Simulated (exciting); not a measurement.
# Electron–core-hole interaction in the Ca L₂,₃ spectrum of CaO (Lime), part 2 of 3

How far do the exchange and direct terms reshape the Ca L₂,₃ edge of CaO (Lime)?

exciting sodium; X-ray absorption, core-level Bethe-Salpeter equation, exchange and statically screened direct term, Tamm-Dancoff, all-electron LAPW+lo LDA, spinor conduction states.

So far. Step 3 (A richer basis for the empty states): Against the first ground state the total energy moves by -15 meV an atom and the gap by -0.01 eV.

## (4) Screening, kernels and BSE for Ca atom 1

The absorber has 6 O at 2.41 Å (octahedral, site symmetry m-3m).

input.xml reads:

```
<input>
  <title>CaO</title>
  <structure speciespath="." autormt="false" epslat="1.0e-5">
    <crystal>
      <basevect>0.0000000000 4.5476259181 4.5476259181</basevect>
      <basevect>4.5476259181 0.0000000000 4.5476259181</basevect>
      <basevect>4.5476259181 4.5476259181 0.0000000000</basevect>
    </crystal>
    <species speciesfile="Ca.xml" rmt="2.464">
      <atom coord="0.0000000000 0.0000000000 0.0000000000"/>
    </species>
    <species speciesfile="O.xml" rmt="1.947">
      <atom coord="0.5000000000 0.5000000000 0.5000000000"/>
    </species>
  </structure>
  <groundstate do="skip" xctype="LDA_PW" ngridk="4 4 4" rgkmax="7" gmaxvr="14" nempty="8" swidth="0.001" maxscl="100" epsengy="1e-5">
    <spin spinorb="true"/>
  </groundstate>
  <xs xstype="BSE" ngridk="2 2 2" ngridq="2 2 2" vkloff="0.097 0.273 0.493" rgkmax="7" nempty="15" gqmax="4.5" lmaxapwwf="5" lmaxemat="3" broad="0.00919" tevout="true">
    <energywindow intv="11.563 12.654" points="356"/>
    <screening screentype="full" nempty="37"/>
    <BSE xas="true" xasspecies="1" xasatom="1" xasedge="L23" bsetype="singlet" nstlxas="1 22"/>
    <qpointset>
      <qpoint>0 0 0</qpoint>
    </qpointset>
    <plan>
      <doonly task="xsgeneigvec"/>
      <doonly task="writepmatxs"/>
      <doonly task="scrgeneigvec"/>
      <doonly task="scrwritepmat"/>
      <doonly task="screen"/>
      <doonly task="scrcoulint"/>
    </plan>
  </xs>
</input>
```

input.xml for the exchange start (cutoff and plan only) reads:

```
  gqmax="5.5"
  <plan>
    <doonly task="exccoulint"/>
  </plan>
```

input.xml for the last start (plan only) reads:

```
  <plan>
    <doonly task="bse"/>
  </plan>
```

Run with:

```
$ OMP_NUM_THREADS=1 mpirun -n 8 exciting
$ OMP_NUM_THREADS=1 mpirun -n 8 exciting
$ OMP_NUM_THREADS=8 exciting
```

Numbers of over 12 decimals in the logs are rounded to 6 here.

Log:

```text
| EXCITING SODIUM started for task xsgeneigvec ( 301)                          =
One-shot GS runs for BSE calculations
One-shot GS runs for k+qmt/2 grids
Info(xsgeneigvec): Generating eigenvectors for Q-point      1
Info(xsgeneigvec): Generation of eigenvectors finished
| EXCITING SODIUM started for task writepmatxs ( 320)                          =
Info(writepmatxs): Momentum matrix elements finished
| EXCITING SODIUM started for task scrgeneigvec ( 401)                         =
One-shot GS runs for BSE calculations
One-shot GS runs for k+qmt/2 grids
Info(xsgeneigvec): Generating eigenvectors for Q-point      1
Using screening GS parameters.
Info(xsgeneigvec): Generation of eigenvectors finished
| EXCITING SODIUM started for task scrwritepmat ( 420)                         =
Info(writepmatxs): Momentum matrix elements finished
Info(scrwritepmat): Momentum matrix elements for screening finished
| EXCITING SODIUM started for task screen ( 430)                               =
Info(screenlauncher): Calculating screening for unshifted q-grid.
Info(screenlauncher): Number of q points:       3
Info(screenlauncher): lowest (partially)  unoccupied state:     17
Info(screenlauncher): highest (partially) occupied state  :     16
Info(screenlauncher): number of occupied states considered:   16
Info(screenlauncher): number of unoccupied states considered:   76
Warning(genparidxran): number of processors exceeds size of set
  parallelization type : q
  size of set	       :      3
  number of processors :      8
Info(screenlauncher): Starting loop over q-points
Info(screenlauncher): Screening for unshifted q-grid finished
Info(screenlauncher): Screening finished
| EXCITING SODIUM started for task scrcoulint ( 440)                           =
Info(scrcoulintlauncher): Setting up screened Coulomb interaction matrix W.
Info(scrcoulintlauncher): Using momentum transfer vectors from list :   1 to  1
Info(scrcoulintlauncher): Calculating screened Coulomb interaction matrix W
Info(scrcoulintlauncher): Momentum transfer list index: iqmt=  1
Info(scrcoulintlauncher): Momentum transfer: vqmtl=   0.000   0.000   0.000
Info(scrcoulintlauncher): Calculating RR block of W
Info(scrcoulint): Inspecting occupations...
Info(setranges_modxs): Number of non-reduced k-points:        8
Info(setranges_modxs): Number of states considered:       48
Info(setranges_modxs): Number of (partially) occupied states:       10
Info(setranges_modxs): Highest (partially) occupied states:       16
Info(setranges_modxs): Number of (partially) unoccupied states:       32
Info(setranges_modxs): Lowest (partially) unoccupied states:       17
Info(scrcoulint): Selecting transitions...
Info(select_transitions): Inspecting transitions in the  band interval:
  lowest occupied state:   5
  highest occupied state:  10
  lowest unoccupied state:  17
  highest unoccupied state:  38
  Opening gap with a scissor of:      0.000/H      0.000/eV
Info(select_transitions): Number of participating transitions:    1056
Info(scrcoulint): Size of file SCCLI will be about     0.009347 GB
Info(scrcoulint): Using q-grid
Info(scrcoulint): Number of reduced q-points:      3
Info(scrcoulint): Number of non-reduced q-points:      8
Warning(genparidxran): number of processors exceeds size of set
  parallelization type : q
  size of set	       :      3
  number of processors :      8
Info(scrcoulint): Calculating W(G1,G2,qr) fourier coefficients
Info(scrcoulint): Calculating W matrix elements
Info(scrcoulintlauncher): Screened coulomb interaction finished for iqmt=   1
| EXCITING SODIUM started for task exccoulint ( 441)                           =
Info(exccoulintlauncher): Setting up exchange interaction matrix V.
Info(exccoulintlauncher): Using momentum transfer vectors from list :   1 to  1
Info(exccoulintlauncher):Calculating exchange interaction matrix V
Info(exccoulintlauncher): Momentum transfer list index: iqmt=  1
Info(exccoulintlauncher): Momentum transfer: vqmtl=   0.000   0.000   0.000
Info(exccoulintlauncher): Calculating RR block of V
Info(exccoulint): Inspecting occupations...
Info(setranges_modxs): Number of non-reduced k-points:        8
Info(setranges_modxs): Number of states considered:       48
Info(setranges_modxs): Number of (partially) occupied states:       10
Info(setranges_modxs): Highest (partially) occupied states:       16
Info(setranges_modxs): Number of (partially) unoccupied states:       32
Info(setranges_modxs): Lowest (partially) unoccupied states:       17
Info(exccoulint): Selecting transitions...
Info(select_transitions): Inspecting transitions in the  band interval:
  lowest occupied state:   5
  highest occupied state:  10
  lowest unoccupied state:  17
  highest unoccupied state:  38
  Opening gap with a scissor of:      0.000/H      0.000/eV
Info(select_transitions): Number of participating transitions:    1056
Info(exccoulint): Size of file EXCLI will be about     0.009347 GB
Info(exccoulint): Generating plane wave matrix elements for momentum transfer iqmt=   1
  Timing (in seconds)	   :     686.419
Info(exccoulint): Generating V matrix elements
Info(exccoulint): Zeroing Coulomb potential at G+qmt index:  1
Info(exccoulintlauncher): Exchange interaction finished for iqmt=   1
| EXCITING SODIUM started for task bse ( 445)                                  =
Info(bselauncher): Init time:    0.335721
Info(bselauncher): Setting up and diagonalizing BSE Hamiltonian.
Info(bselauncher): Using momentum transfer vectors from list :   1 to  1
Info(bselauncher): Distributing qmt-points over   1 processes.
Info(bselauncher): BSE type: singlet
Info(bselauncher): Momentum transfer list index: iqmt=  1
Info(bselauncher): Momentum transfer: vqmtl=   0.000   0.000   0.000
Info(bse): Inspecting occupations...
Info(setranges_modxs): Number of non-reduced k-points:        8
Info(setranges_modxs): Number of states considered:       48
Info(setranges_modxs): Number of (partially) occupied states:       10
Info(setranges_modxs): Highest (partially) occupied states:       16
Info(setranges_modxs): Number of (partially) unoccupied states:       32
Info(setranges_modxs): Lowest (partially) unoccupied states:       17
Info(select_transitions): Inspecting transitions in the  band interval:
  lowest occupied state:   5
  highest occupied state:  10
  lowest unoccupied state:  17
  highest unoccupied state:  38
  Opening gap with a scissor of:      0.000/H      0.000/eV
Info(select_transitions): Number of participating transitions:    1056
Info(bse): Selecting transitions...
Info(bse):bsegap (eV):   327.533986
Info(bse): Assembling BSE matrix
  RR/RA blocks of global BSE-Hamiltonian:
  Size of the Hamiltonian:    1056
  Number of k-points:       8
  Distributing matrix to   1 processes
  Local matrix shape   1056 x  1056
Info(bse): max local RAM needed for BSE matrices ~     0.016617 GB
Info(setup_bse_block): Setting up RR part of hamiltonian
Info(setup_bse_block): Singlet spin state
Info(bse): Diagonalizing RR Hamiltonian (TDA)
Info(bse): Invoking Lapack routine ZHEEVR
      1056 eigen solutions found in the interval:
         i1=       1 i2=    1056
Info(bse): Writing excition energies and oscillator strengths to text file.
Info(makespectrum_dist): Making spectrum using formula for coupling with time reversed AR basis.
Info(makespectrum_dist): Using formalism for vanishing momentum transfer.
Info(writederived): Writing quantities derived from the macroscopic dielectric function.
Info(bselauncher): Spectrum finished for iqmt=  1
Info(bselauncher): All done for BSE type singlet
```

The job ended after 12 min (8 MPI ranks of Arm Neoverse V2, shared host).

WARNINGS.OUT says: Warning(modbse): BSE calculation of spin-unpolarized systems is experimental.

Wall time by task: xsgeneigvec 2.8 s, writepmatxs 1.9 s, scrgeneigvec 2.2 s, scrwritepmat 1.3 s, screen 7.9 s, scrcoulint 5.1 s, exccoulint 12 min, bse 1.2 s.

The Ca L₂,₃ spectrum of Ca atom 1 (energy from the Kohn–Sham onset, core level to the lowest empty state found on the meshes used, 326.65 eV; the ground-state mesh sets it, and the shifted mesh has its lowest transition 0.88 eV above it; Im ε scaled to the maximum of the singlet run; cut below the end of the band set):

```
E (eV)  Im ε
 -5.00  0.01
 -4.75  0.02
 -4.50  0.02
 -4.25  0.03
 -4.00  0.04
 -3.75  0.07
 -3.50  0.13
 -3.25  0.24
 -3.00  0.39
 -2.75  0.21
 -2.50  0.13
 -2.25  0.14
 -2.00  0.21
 -1.75  0.42
 -1.50  0.88
 -1.25  0.53
 -1.00  0.23
 -0.75  0.13
 -0.50  0.10
 -0.25  0.11
  0.00  0.15
  0.25  0.27
  0.50  0.57
  0.75  0.50
  1.00  0.27
  1.25  0.20
  1.50  0.24
  1.75  0.44
  2.00  0.94
  2.25  0.71
  2.50  0.34
  2.75  0.22
  3.00  0.16
  3.25  0.13
  3.50  0.11
  3.75  0.11
  4.00  0.10
  4.25  0.08
  4.50  0.07
  4.75  0.06
  5.00  0.05
  5.25  0.05
  5.50  0.05
  5.75  0.04
  6.00  0.04
  6.25  0.05
  6.50  0.06
  6.75  0.06
  7.00  0.05
  7.25  0.04
  7.50  0.05
  7.75  0.05
  8.00  0.05
  8.25  0.04
  8.50  0.05
  8.75  0.06
  9.00  0.06
  9.25  0.06
  9.50  0.06
  9.75  0.07
 10.00  0.06
 10.25  0.05
 10.50  0.05
 10.75  0.04
 11.00  0.05
 11.25  0.05
 11.50  0.04
 11.75  0.04
 12.00  0.03
 12.25  0.04
 12.50  0.05
 12.75  0.04
 13.00  0.04
 13.25  0.04
 13.50  0.04
 13.75  0.04
 14.00  0.05
 14.25  0.05
 14.50  0.04
 14.75  0.05
 15.00  0.06
 15.25  0.05
 15.50  0.05
 15.75  0.04
 16.00  0.03
 16.25  0.05
 16.50  0.05
 16.75  0.04
 17.00  0.03
 17.25  0.04
 17.50  0.06
```

Maxima (height): -3.0 eV (0.39), -1.5 eV (0.88), 0.6 eV (0.64) and 2.1 eV (1.00).

The Hamiltonian has 1056 rows. The lowest groups of eigenvalues and the brightest ones, on the scale above (the program counts from the shifted mesh's onset, 0.88 eV higher). Core spinors bring spin-forbidden partners, so dark means forbidden by spin or by symmetry, and the shifted mesh splits states that symmetry would keep together:

```
energy (eV)  states within 10 meV  relative strength
     -3.734                     1               dark
     -3.674                     1             0.0096
     -3.641                     2              0.030
     -3.560                     4             1.5e-4
     -3.537                     3             0.0026
     -3.520                     1               dark
     -3.409                     2              0.052
     -3.040                     2               0.79
     -1.501                     1               0.96
     -1.473                     1               1.00
     -1.426                     1               0.98
      2.019                     1               0.71
      2.060                     2               0.75
      2.130                     1               0.81
```

## (5) Independent particles

input.xml: that of step 4 with these lines changed.

```diff
@@ -21,3 +21,3 @@
     <screening screentype="full" nempty="37"/>
-    <BSE xas="true" xasspecies="1" xasatom="1" xasedge="L23" bsetype="singlet" nstlxas="1 22"/>
+    <BSE xas="true" xasspecies="1" xasatom="1" xasedge="L23" bsetype="IP" nstlxas="1 22"/>
     <qpointset>
@@ -26,8 +26,3 @@
     <plan>
-      <doonly task="xsgeneigvec"/>
-      <doonly task="writepmatxs"/>
-      <doonly task="scrgeneigvec"/>
-      <doonly task="scrwritepmat"/>
-      <doonly task="screen"/>
-      <doonly task="scrcoulint"/>
+      <doonly task="bse"/>
     </plan>
```

Run with:

```
$ OMP_NUM_THREADS=8 exciting
```

Log:

```text
| EXCITING SODIUM started for task bse ( 445)                                  =
Info(bselauncher): Init time:    0.338573
Info(bselauncher): Setting up and diagonalizing BSE Hamiltonian.
Info(bselauncher): Using momentum transfer vectors from list :   1 to  1
Info(bselauncher): Distributing qmt-points over   1 processes.
Info(bselauncher): BSE type: IP
Info(bselauncher): Momentum transfer list index: iqmt=  1
Info(bselauncher): Momentum transfer: vqmtl=   0.000   0.000   0.000
Info(bse): Inspecting occupations...
Info(setranges_modxs): Number of non-reduced k-points:        8
[...]
highest unoccupied state:  38
  Opening gap with a scissor of:      0.000/H      0.000/eV
Info(select_transitions): Number of participating transitions:    1056
Info(bse): Selecting transitions...
Info(bse):bsegap (eV):   327.533986
Info(bse): IP requested, nothing much to do
Info(bse): Writing excition energies and oscillator strengths to text file.
Info(makespectrum_dist): Making spectrum using formula for coupling with time reversed AR basis.
Info(makespectrum_dist): Using formalism for vanishing momentum transfer.
Info(writederived): Writing quantities derived from the macroscopic dielectric function.
Info(bselauncher): Spectrum finished for iqmt=  1
Info(bselauncher): All done for BSE type IP
```

Wall time 1.5 s (8 threads).

Maxima (height): 4.0 eV (0.26), 5.1 eV (0.51), 6.3 eV (0.37), 8.7 eV (0.31) and 9.9 eV (0.19); 4 lower ones aren't listed. Against the singlet run the r.m.s. difference is 109 %. Moving the earlier curve by +6.6 eV leaves 56 %. The highest maximum lies at 5.1 eV (0.51), against 2.1 eV (1.00).

## (6) Exchange alone

input.xml: that of step 5 with these lines changed.

```diff
@@ -21,3 +21,3 @@
     <screening screentype="full" nempty="37"/>
-    <BSE xas="true" xasspecies="1" xasatom="1" xasedge="L23" bsetype="IP" nstlxas="1 22"/>
+    <BSE xas="true" xasspecies="1" xasatom="1" xasedge="L23" bsetype="RPA" nstlxas="1 22"/>
     <qpointset>
```

Run with:

```
$ OMP_NUM_THREADS=8 exciting
```

Log:

```text
| EXCITING SODIUM started for task bse ( 445)                                  =
Info(bselauncher): Init time:    0.338589
Info(bselauncher): Setting up and diagonalizing BSE Hamiltonian.
Info(bselauncher): Using momentum transfer vectors from list :   1 to  1
Info(bselauncher): Distributing qmt-points over   1 processes.
Info(bselauncher): BSE type: RPA
Info(bselauncher): Momentum transfer list index: iqmt=  1
Info(bselauncher): Momentum transfer: vqmtl=   0.000   0.000   0.000
Info(bse): Inspecting occupations...
Info(setranges_modxs): Number of non-reduced k-points:        8
[...]
Info(setup_bse_block): Setting up RR part of hamiltonian
Info(setup_bse_block): Using RPA approximation
Info(bse): Diagonalizing RR Hamiltonian (TDA)
Info(bse): Invoking Lapack routine ZHEEVR
      1056 eigen solutions found in the interval:
         i1=       1 i2=    1056
Info(bse): Writing excition energies and oscillator strengths to text file.
Info(makespectrum_dist): Making spectrum using formula for coupling with time reversed AR basis.
Info(makespectrum_dist): Using formalism for vanishing momentum transfer.
Info(writederived): Writing quantities derived from the macroscopic dielectric function.
Info(bselauncher): Spectrum finished for iqmt=  1
Info(bselauncher): All done for BSE type RPA
```

The job ended after 3 s (8 threads).

Maxima (height): 6.5 eV (0.28), 7.2 eV (0.26), 9.0 eV (0.29), 9.5 eV (0.29) and 10.2 eV (0.30); 9 lower ones aren't listed. Against the independent-particle run the r.m.s. difference is 53 %. The highest maximum lies at 10.2 eV (0.30), against 5.1 eV (0.51).

## (7) Direct term alone

input.xml: that of step 6 with these lines changed.

```diff
@@ -21,3 +21,3 @@
     <screening screentype="full" nempty="37"/>
-    <BSE xas="true" xasspecies="1" xasatom="1" xasedge="L23" bsetype="RPA" nstlxas="1 22"/>
+    <BSE xas="true" xasspecies="1" xasatom="1" xasedge="L23" bsetype="triplet" nstlxas="1 22"/>
     <qpointset>
```

Run with:

```
$ OMP_NUM_THREADS=8 exciting
```

Log:

```text
| EXCITING SODIUM started for task bse ( 445)                                  =
Info(bselauncher): Init time:    0.335904
Info(bselauncher): Setting up and diagonalizing BSE Hamiltonian.
Info(bselauncher): Using momentum transfer vectors from list :   1 to  1
Info(bselauncher): Distributing qmt-points over   1 processes.
Info(bselauncher): BSE type: triplet
Info(bselauncher): Momentum transfer list index: iqmt=  1
Info(bselauncher): Momentum transfer: vqmtl=   0.000   0.000   0.000
Info(bse): Inspecting occupations...
[...]
Info(setup_bse_block): Setting up RR part of hamiltonian
Info(setup_bse_block): Triplet spin state
Info(bse): Diagonalizing RR Hamiltonian (TDA)
Info(bse): Invoking Lapack routine ZHEEVR
      1056 eigen solutions found in the interval:
         i1=       1 i2=    1056
Info(bse): Writing excition energies and oscillator strengths to text file.
Info(makespectrum_dist): Making spectrum using formula for coupling with time reversed AR basis.
Info(makespectrum_dist): Using formalism for vanishing momentum transfer.
Info(writederived): Writing quantities derived from the macroscopic dielectric function.
Info(bselauncher): Spectrum finished for iqmt=  1
Info(bselauncher): All done for BSE type triplet
```

The job ended after 3 s (8 threads).

Maxima (height): -3.7 eV (1.26), -2.2 eV (0.85), 0.2 eV (0.56) and 1.6 eV (0.40). Against the singlet run the r.m.s. difference is 111 %. The highest maximum lies at -3.7 eV (1.26), against 2.1 eV (1.00).

(Part 2 of 3 ends here.)

[Banner, clock and machine lines of the logs are left out without a mark of their own.]

[Logs are printed without paths, hosts, clocks, repeated set-up lines and the standing remarks that a program may print on its own settings, such as how far it seeks lower states.]

[Hosts, paths, dates, database ids (printed as entryN), source tags and the programs' standing remarks are cut or masked in the printed files.]
